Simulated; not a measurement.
# What goes wrong in a band-gap calculation: InP (F-43m)

A sound PBE run on InP (F-43m) is set beside faulty ones.

Main program and level: unnamed code; DFT, PBE, plane waves, PAW; PAW set soft_1.

### 1. Starting point

It takes space group F-43m (No. 216, cubic). The conventional cell has a = 5.869 Å, b = 5.869 Å, c = 5.869 Å, α = 90.00°, β = 90.00°, γ = 90.00°. Nearest to In lie 4 P at 2.54 Å. Nearest to P lie 4 In at 2.54 Å. Farther neighbours are not listed.

Coordinates:

```cif
data_structure
_symmetry_space_group_name_H-M 'P 1'
_symmetry_Int_Tables_number 1
_cell_length_a 4.1498
_cell_length_b 4.1498
_cell_length_c 4.1498
_cell_angle_alpha 60.000
_cell_angle_beta 60.000
_cell_angle_gamma 60.000
_cell_volume 50.53
loop_
_atom_site_label
_atom_site_type_symbol
_atom_site_fract_x
_atom_site_fract_y
_atom_site_fract_z
_atom_site_occupancy
In1 In 0.00000 0.00000 0.00000 1
P2 P 0.25000 0.25000 0.25000 1
```

The cell and positions come from the Crystallography Open Database and are kept as given unless a step says otherwise.

### 2. The sound run: PBE bands

Levels along a band path, at the cheap level, show where the edges lie and whether the meshes to come will hold them.

input.yaml

```yaml
crystal:
  lattice:
    - [0.0, 2.93435, 2.93435]
    - [2.93435, 0.0, 2.93435]
    - [2.93435, 2.93435, 0.0]
  atoms:
    - { symbol: In, position: [0.0, 0.0, 0.0] }
    - { symbol: P, position: [0.25, 0.25, 0.25] }
kpoints:
  mp_grid: { grid: [8, 8, 8] }
  band_path:
    path:
      - [[0.0, 0.0, 0.0], [-0.5, -0.5, 0.0], [-0.375, -0.375, 0.25]]
      - [[-0.375, 0.0, 0.375], [0.0, 0.0, 0.0], [0.0, 0.0, 0.5], [-0.5, -0.25, 0.25], [-0.5, -0.5, 0.0]]
    npoints: 10
hamiltonian:
  xc: pbe
  pseudopotentials: { kind: paw, paw: { folder: soft_1 } }
scf:
  occupations: { method: fermi_dirac, width: 0.02 }
  n_extra_bands: 4
output:
  eigenvalues: true
  write_density: true
  write_potential: true
  elf: true
  volumetric_format: npy
```

Started as:

```bash
dft run input.yaml --threads 3 --pin off --max-ram 92160MiB --backend cuda --events-out ev --progress --plain --runs-dir out --devices 1 --max-vram 13GiB
```

Numbers of over 12 decimals in the logs are rounded to 6 here.

The program printed:

```text
scf.n_extra_bands = 4 over 9 filled bands (N_el = 18.0): the run solves 13 bands
GPUs: using 1 of 1 available (devices: 1).
Engine: dft, x86_64-unknown-linux-gnu
Pseudopotentials: kind: paw
Pseudopotential: In, paw, valence charge 13, recommended cutoff 420 eV (normal), soft_1/In.paw
Pseudopotential: P, paw, valence charge 5, recommended cutoff 420 eV (normal), soft_1/P.paw
Functional definition: PBE
  parameter kappa = 0.804
  parameter beta = 0.066725
  exchange = pbe_x(kappa = kappa, mu = beta*pi^2/3)
  correlation = pbe_c(beta = beta)
device memory: the entry about to start is reckoned to put 0.7 GiB on a device that reports 37.9 GiB free (of which the cap on the GPU budget leaves the run 13.0 GiB)
GPU FFT provider: cuFFT
GPU libraries: cuBLAS 13.8.2, cuFFT 12.4.0, cuSOLVER 12.3.4
Crystal: 2 atoms, lattice volume = 50.532 Å³
Basis set: ecut = 420 eV, 965 PW (Γ)
Bands: 13, of which v1, the nominal top of the filled ones, is band 9 counted from 1 (8 counted from 0)
Symmetry: 24 space group operations
Space group: F-43m (ITA 216), of the structure as read, at distance tolerance 3.7e-5 Å
k-points: 29 of 512 (time reversal used)
Non-local potential: In, projectors of the file, l = 0: 2, l = 1: 2, l = 2: 2, l = 3: 1
Non-local potential: P, projectors of the file, l = 0: 2, l = 1: 2, l = 2: 1
PAW form: soft (Blöchl's): semilocal exchange-correlation on the pseudo side does not see the compensation charge
PAW one-centre angular grid: In, 590 points (default); XC on 64 Gauss nodes
PAW one-centre angular grid: P, 110 points (default); XC on 64 Gauss nodes
Initial density: superposition of atomic densities (chi_scale 0.1, normalization cell, long waves kept (reshape's long-wave potential 0.00 eV rms))
Initial wavefunctions: pseudopotential atomic-orbital guess
GPU buffer pool allocated for 27000 grid points (all kernels)
GPU transforms: local potential and band sums: pruned to the plane-wave sphere, on 27×27×27
Functional: x = pbe(κ = 0.804, μ = 0.219515), c = pbe(β = 0.066725)
SCF iter   1: F=—  HF=-6354.278631 eV  |F-HF|=—  |Δ(HF+E_count)|=         —  Δρ=3.46e-2  dr2=8.74e-1  ethr=3.10e-3  ⟨swp⟩=7.2  Hψ=2740  notcnv=0
preconditioner: auto → none  [insulator: Δε(μ)=0.973 eV  Ē_g=14.482 eV  σ=0.020 eV  W_gap=1.00  n_scr=14 (ndim 8)  ℏωp=22.2 eV  f_vac=0.000  D(μ)=0.00/eV (n_scr^D=0)  ε∞_Penn≈3.3]
SCF iter   2: F=—  HF=-6354.061172 eV  |F-HF|=—  |Δ(HF+E_count)|=   2.17e-1  Δρ=1.58e-2  dr2=8.89e-2  ethr=3.10e-3  ⟨swp⟩=3.2  Hψ=917  notcnv=0
SCF iter   3: F=—  HF=-6354.052653 eV  |F-HF|=—  |Δ(HF+E_count)|=   8.52e-3  Δρ=6.40e-3  dr2=1.46e-2  ethr=4.94e-4  ⟨swp⟩=2.8  Hψ=664  notcnv=0
SCF iter   4: F=—  HF=-6354.053033 eV  |F-HF|=—  |Δ(HF+E_count)|=   3.80e-4  Δρ=1.05e-3  dr2=3.80e-4  ethr=8.09e-5  ⟨swp⟩=3.5  Hψ=770  notcnv=0
SCF iter   5: F=—  HF=-6354.052821 eV  |F-HF|=—  |Δ(HF+E_count)|=   2.12e-4  Δρ=2.43e-4  dr2=1.39e-5  ethr=2.11e-6  ⟨swp⟩=2.0  Hψ=664  notcnv=0
SCF iter   6: F=—  HF=-6354.052871 eV  |F-HF|=—  |Δ(HF+E_count)|=   5.06e-5  Δρ=3.46e-5  dr2=3.92e-7  ethr=7.71e-8  ⟨swp⟩=3.0  Hψ=642  notcnv=0
SCF iter   7: F=-6354.052871 eV  HF=-6354.052871 eV  |F-HF|=6.30e-9  |Δ(HF+E_count)|=   1.35e-7  Δρ=3.75e-6  dr2=4.60e-9  ethr=5.56e-10  ⟨swp⟩=5.2  Hψ=1677  notcnv=0
SCF 1 converged in 7 iterations: F = -6354.052871 eV  dr2 = 4.60e-9
[...]
device memory: the entry about to start is reckoned to put 0.8 GiB on a device that reports 36.9 GiB free (of which the cap on the GPU budget leaves the run 13.0 GiB)
NSCF: frozen V_eff on 62 k-points, pencils in batches of 32, up to order 60
SCF converged after 7 iterations
Free energy (F): -6354.052871 eV
Harris-Foulkes:  -6354.052871 eV  (|F-HF|=6.30e-9)
Internal energy: -6354.052871 eV  (E = F + TS)
E sigma→0 (E₀):  -6354.052871 eV
Fermi energy:    7.337387 eV
--- Per-component energies (eV) ---
  E_band       = -52.191001
  E_kinetic    = 287.740567
  E_local      = -1333.484618  (includes V_loc(G=0)·N_el)
  E_nonlocal   = 359.652999
  E_hartree    = 535.119735
  E_xc         = -215.482153
  E_vxc        = -150.000808  (∫ρ·V_xc dr)
  E_paw        = -4768.492889  (= ΣΔE_a)
  E_vpaw       = -286.337882  (= ΣTr[D̂ρ^β])
  E_aug_tail   = 0.000148  (compensation charges beyond the density's cutoff)
  E_ewald      = -1219.106662
  E_smearing   = -0.000000  (= −TS)
  E_closure    = -0.000000  (closes the sum)
  Σ components = -6354.052871   (vs F -6354.052871, Δ=0.00e0)
--- Band table (eV; the first three rows and the last of 29) ---
  k-point 0: bands = [... 5 lower, -4.5095, 6.9803, 6.9803, 6.9803, 7.6725, 11.0695, 11.0695, 11.0695]
  k-point 1: bands = [... 5 lower, -4.3320, 5.4422, 6.7956, 6.7956, 8.6206, 11.2196, 11.3450, 11.3450]
  k-point 2: bands = [... 5 lower, -3.8367, 3.5492, 6.4268, 6.4268, 8.7666, 11.7666, 11.7666, 12.2889]
  k-point 28: bands = [... 5 lower, -2.0714, 1.3995, 4.0456, 4.0881, 11.2704, 11.3442, 12.5400, 13.1851]
```

Elapsed: 7.2 s, on 1 × NVIDIA H100 80GB HBM3 (shared by 6 runs) with 3 threads of AMD EPYC 7R13 (Zen 3), shared host; peak memory 0.89 GiB.

This step gave:

* filled bands: 9
* gap: 0.6922 eV
* valence top at: Γ
* conduction bottom at: Γ
* least direct gap: 0.6922 eV

The gap is direct, at Γ.

### 3. Faulty input 1

input.yaml, the sections that differ from step 2:

```yaml
kpoints:
  mp_grid: { grid: [8, 8, 8] }
  band_path:
    path:
      - [0.0, 0.0, 0.0]
      - [-0.5, -0.5, 0.0]
      - [-0.375, -0.375, 0.25]
      - [-0.375, 0.0, 0.375]
      - [0.0, 0.0, 0.5]
      - [-0.5, -0.25, 0.25]
    npoints: 1
scf:
  occupations: { method: fixed }
  n_extra_bands: 4
  max_iter: 2
output:
  eigenvalues: true
# crystal, hamiltonian: as in step 2
```

The program printed:

```text
scf.n_extra_bands = 4 over 9 filled bands (N_el = 18.0): the run solves 13 bands
GPUs: using 1 of 1 available (devices: 1).
[... 9 set-up lines left out ...]
device memory: the entry about to start is reckoned to put 0.7 GiB on a device that reports 26.4 GiB free (of which the cap on the GPU budget leaves the run 13.0 GiB)
GPU FFT provider: cuFFT
GPU libraries: cuBLAS 13.8.2, cuFFT 12.4.0, cuSOLVER 12.3.4
Crystal: 2 atoms, lattice volume = 50.532 Å³
Basis set: ecut = 420 eV, 965 PW (Γ)
Bands: 13, of which v1, the nominal top of the filled ones, is band 9 counted from 1 (8 counted from 0)
[... 2 set-up lines left out ...]
k-points: 29 of 512 (time reversal used)
[... 7 set-up lines left out ...]
GPU buffer pool allocated for 27000 grid points (all kernels)
GPU transforms: local potential and band sums: pruned to the plane-wave sphere, on 27×27×27
[... 1 set-up line left out ...]
SCF iter   1: F=—  HF=-6354.278025 eV  |F-HF|=—  |Δ(HF+E_count)|=         —  Δρ=3.47e-2  dr2=8.80e-1  ethr=3.10e-3  ⟨swp⟩=7.6  Hψ=5172  notcnv=0
preconditioner: auto → none  [insulator: Δε(μ)=0.973 eV  Ē_g=14.482 eV  n_scr=14 (ndim 8)  ℏωp=22.2 eV  f_vac=0.000  ε∞_Penn≈3.3]
SCF iter   2: F=—  HF=-6354.062222 eV  |F-HF|=—  |Δ(HF+E_count)|=   2.16e-1  Δρ=1.60e-2  dr2=9.26e-2  ethr=3.10e-3  ⟨swp⟩=7.8  Hψ=3428  notcnv=0
Error: did not converge after 2 iterations: dr2 = 9.26e-2 (threshold 1.00e-7), under the density mixer `msr1`, which `scf.mixing.algorithm: auto` chose by the deck's other keys (type `scf.mixing.algorithm: msr1` to keep it); at k-index 0, counted from 0 in this SCF's own list of k-points, the highest band that the last eigensolve's fill by count filled, 6.978939 eV, and the lowest that it left empty, 7.611550 eV, lay [...]
```

Run time: 6.5 s. Hardware: 1 × NVIDIA H100 80GB HBM3 (shared by 6 runs) with 3 threads; peak memory 0.85 GiB.

Question: What is wrong here?

No converged result was reached; the numbers in the log don't describe the system.

The program's message: “Error: did not converge after 2 iterations: dr2 = 9.26e-2 (threshold 1.00e-7), under the density mixer `msr1`, which `scf.mixing.algorithm: auto` chose by the deck's other keys (type `scf.mixing.algor …”

The fault: too few SCF iterations. The loop ends before the density is self-consistent.

### 4. Faulty input 2

input.yaml, as its differences from that of step 3:

```diff
@@ -23,6 +23,11 @@
 scf:
-  occupations: { method: fixed }
+  occupations: { method: fermi_dirac, width: 0.05 }
   n_extra_bands: 4
-  max_iter: 2
+  max_iter: 60
 output:
   eigenvalues: true
+  write_density: true
+  write_potential: true
+  elf: true
+  volumetric_format: npy
+total_charge: 1
```

The program printed:

```text
[...]
GPUs: using 1 of 1 available (devices: 1).
[...]
GPU FFT provider: cuFFT
GPU libraries: cuBLAS 13.8.2, cuFFT 12.4.0, cuSOLVER 12.3.4
Crystal: 2 atoms, lattice volume = 50.532 Å³
Basis set: ecut = 420 eV, 965 PW (Γ)
Bands: 13, of which v1, the nominal top of the filled ones, is band 9 counted from 1 (8 counted from 0)
[... 1 set-up line left out ...]
[...]
k-points: 29 of 512 (time reversal used)
[...]
GPU buffer pool allocated for 27000 grid points (all kernels)
[...]
SCF iter   1: F=—  HF=-6362.585039 eV  |F-HF|=—  |Δ(HF+E_count)|=         —  Δρ=9.71e-2  dr2=5.20e0  ethr=3.10e-3  ⟨swp⟩=6.4  Hψ=2629  notcnv=0
[...]
SCF iter   8: F=-6360.088684 eV  HF=-6360.088684 eV  |F-HF|=9.18e-8  |Δ(HF+E_count)|=   3.06e-6  Δρ=5.82e-6  dr2=1.42e-8  ethr=5.88e-10  ⟨swp⟩=6.1  Hψ=1910  notcnv=0
SCF 1 converged in 8 iterations: F = -6360.088684 eV  dr2 = 1.42e-8
[...]
NSCF: frozen V_eff on 6 k-points
SCF converged after 8 iterations
Free energy (F): -6360.088684 eV
[...]
Internal energy: -6360.076950 eV  (E = F + TS)
E sigma→0 (E₀):  -6360.082817 eV
Entropy (-TS):   -0.011734 eV (-5.867 meV/atom)
Fermi energy:    5.516745 eV
[...]
--- Band table (eV; the first three rows and the last of 29) ---
  k-point 0: bands = [... 5 lower, -4.7600, 6.5997, 6.5997, 6.5997, 7.6716, 11.2780, 11.2780, 11.2780]
  k-point 1: bands = [... 5 lower, -4.5861, 5.2368, 6.4417, 6.4417, 8.5577, 11.3931, 11.5302, 11.5302]
  k-point 2: bands = [... 5 lower, -4.1100, 3.4426, 6.1143, 6.1143, 8.8376, 11.9483, 11.9483, 12.3726]
  k-point 28: bands = [... 5 lower, -2.5183, 1.3882, 4.0092, 4.0849, 11.1676, 11.5446, 12.8228, 13.5314]
```

It took 10 s on 1 × NVIDIA H100 80GB HBM3 (shared by 6 runs) with 3 threads; peak memory 0.9 GiB; 4.8 s of CPU time.

It printed:

* Fermi energy: 5.517 eV

Q: What is wrong here?

The run ended normally, though the input holds a fault or crude settings.

The fault: a charged cell. The added or removed charge fills or empties states, and the cell is no longer the neutral crystal; it is another system.

### 5. Faulty input 3

input.yaml, the sections that differ from step 4:

```yaml
kpoints:
  mp_grid: { grid: [1, 1, 1] }
scf:
  occupations: { method: fermi_dirac, width: 0.02 }
  n_extra_bands: 4
output:
  eigenvalues: true
# crystal, hamiltonian: as in step 4
# total_charge: removed
```

The program printed:

```text
[...]
GPUs: using 1 of 1 available (devices: 1).
[...]
GPU FFT provider: cuFFT
GPU libraries: cuBLAS 13.8.2, cuFFT 12.4.0, cuSOLVER 12.3.4
Crystal: 2 atoms, lattice volume = 50.532 Å³
Basis set: ecut = 420 eV, 965 PW (Γ)
Bands: 13, of which v1, the nominal top of the filled ones, is band 9 counted from 1 (8 counted from 0)
[... 1 set-up line left out ...]
[...]
k-points: 1
[...]
GPU buffer pool allocated for 27000 grid points (all kernels)
[...]
SCF iter   1: F=—  HF=-6341.663130 eV  |F-HF|=—  |Δ(HF+E_count)|=         —  Δρ=9.30e-2  dr2=8.25e0  ethr=3.10e-3  ⟨swp⟩=6.0  Hψ=87  notcnv=0
[...]
SCF iter   9: F=-6339.044156 eV  HF=-6339.044156 eV  |F-HF|=1.82e-8  |Δ(HF+E_count)|=   9.77e-9  Δρ=9.61e-6  dr2=5.70e-8  ethr=5.56e-10  ⟨swp⟩=4.0  Hψ=51  notcnv=0
SCF 1 converged in 9 iterations: F = -6339.044156 eV  dr2 = 5.70e-8
[...]
SCF converged after 9 iterations
Free energy (F): -6339.044156 eV
[...]
Internal energy: -6339.040951 eV  (E = F + TS)
E sigma→0 (E₀):  -6339.042554 eV
Entropy (-TS):   -0.003205 eV (-1.603 meV/atom)
Fermi energy:    8.614867 eV
[...]
--- Band table (eV) ---
  k-point 0: bands = [... 5 lower, -3.2652, 8.4907, 8.4907, 8.4907, 8.7170, 11.5321, 11.5321, 11.5321]
```

Elapsed: 5.8 s, on 1 × NVIDIA H100 80GB HBM3 (shared by 6 runs) with 3 threads; peak memory 0.81 GiB; 2.7 s of CPU time.

It printed:

```
Fermi energy     : 8.615 eV
gap              : 0.2264 eV
least direct gap : 0.2264 eV
```

Q: What is the fault?

The run ended normally, though the input holds a fault or crude settings.

The fault: gap read at the zone centre alone. One k point gives a poor density, and only the levels at Γ. The gap by band count reads 0.23 eV against 0.69 eV.

### 6. Summary of results

| Property | Result |
| --- | --- |
| sound run | gap 0.69 eV |
| too few SCF iterations | not converged |
| a charged cell | converged |
| gap read at the zone centre alone | converged, gap 0.23 eV |

What this shows: 1 of the 3 faulty inputs ran to the end and printed a gap: a normal exit is no proof of a sound input, and warnings, forces and pressure in the log are worth a look.

[Paths, hosts, dates, memory and timing lines, banners, echoed tables and standing remarks are left out of the program output.]

[Logs are printed without paths, hosts, clocks, repeated set-up lines and the standing remarks that a program may print on its own settings, such as how far it seeks lower states.]

[Runs of the session that timed out or met a known fault of the program may be left out.]

[Cells called generated may have been cut or substituted from an entry of the Crystallography Open Database or the Materials Project.]

[Hosts, paths, dates, database ids (printed as entryN), source tags and the programs' standing remarks are cut or masked in the printed files.]
